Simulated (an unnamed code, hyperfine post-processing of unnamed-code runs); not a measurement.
# From spin density to shift: 17O in VPO4

A spin-polarised calculation (DFT, PBEsol+U, plane-wave PAW, default files (PAW set soft_2), collinear spin, scalar-relativistic; the unnamed code) with all V moments parallel (S = 1 each) puts a spin density ρ↑ − ρ↓ of -0.1709 e/Å³, counted along the moments, at one O nucleus (bonded to 2 V at 2.08 Å). Take g = 2, spin-only moments and Θ = 0 K (a pure Curie law); γ/2π of 17O is -5.7742 MHz/T.

**Task.** Find the contact field, the hyperfine constant and the contact shift at 320 K and 290 K, supposing that the crystal is a paramagnet with these local moments at both.

1. A spin density ρ_s carries a moment density μB ρ_s, and the contact field is B_c = (2μ₀/3) μB ρ_s. For 1 e/Å³ that is 7.769 T, so B_c = -1.328 T.

2. With H = A S·I summed over the ions, A = γB_c/(2πS) = -5.7742 × −1.328 / 1 = 7.67 MHz.

3. In a field B0 the paramagnet reaches only a fraction of saturation, M/M_sat = g μB (S + 1) B0 / [3 k_B (T − Θ)]. At 320 K this is 2.7988e-03 per tesla, or 3.27 % at 11.7 T.

4. The shift is that fraction of B_c over B0, so B0 drops out: δ = -1.328 × 2.7988e-03 × 10⁶ = -3720 ppm at 320 K.

5. At 290 K it scales by (320 − Θ)/(290 − Θ) = 1.103, to -4100 ppm.

6. The sign says that the spin at the nucleus is opposite to the V moments. Over this level and the 2 others of the session's ladder with the same moment and an open gap (any hybrids aside), the field runs from -1.40 to -1.18 T. Spin flips in this cell gave a rough Θ of -148 K, not relied on, which would scale the first shift by 0.68. Orbital and pseudocontact parts are not included.

Measured cost: 13 s on 4 threads of Arm Neoverse V1, shared host (unnamed code, SCF and fields at the nuclei, PBEsol+U, spin-polarised, VPO4, 12 atoms, k-mesh 5×5×4, cutoff 420 eV).

[Hosts, paths, dates, database ids (printed as entryN), source tags and the programs' standing remarks are cut or masked in the printed files.]
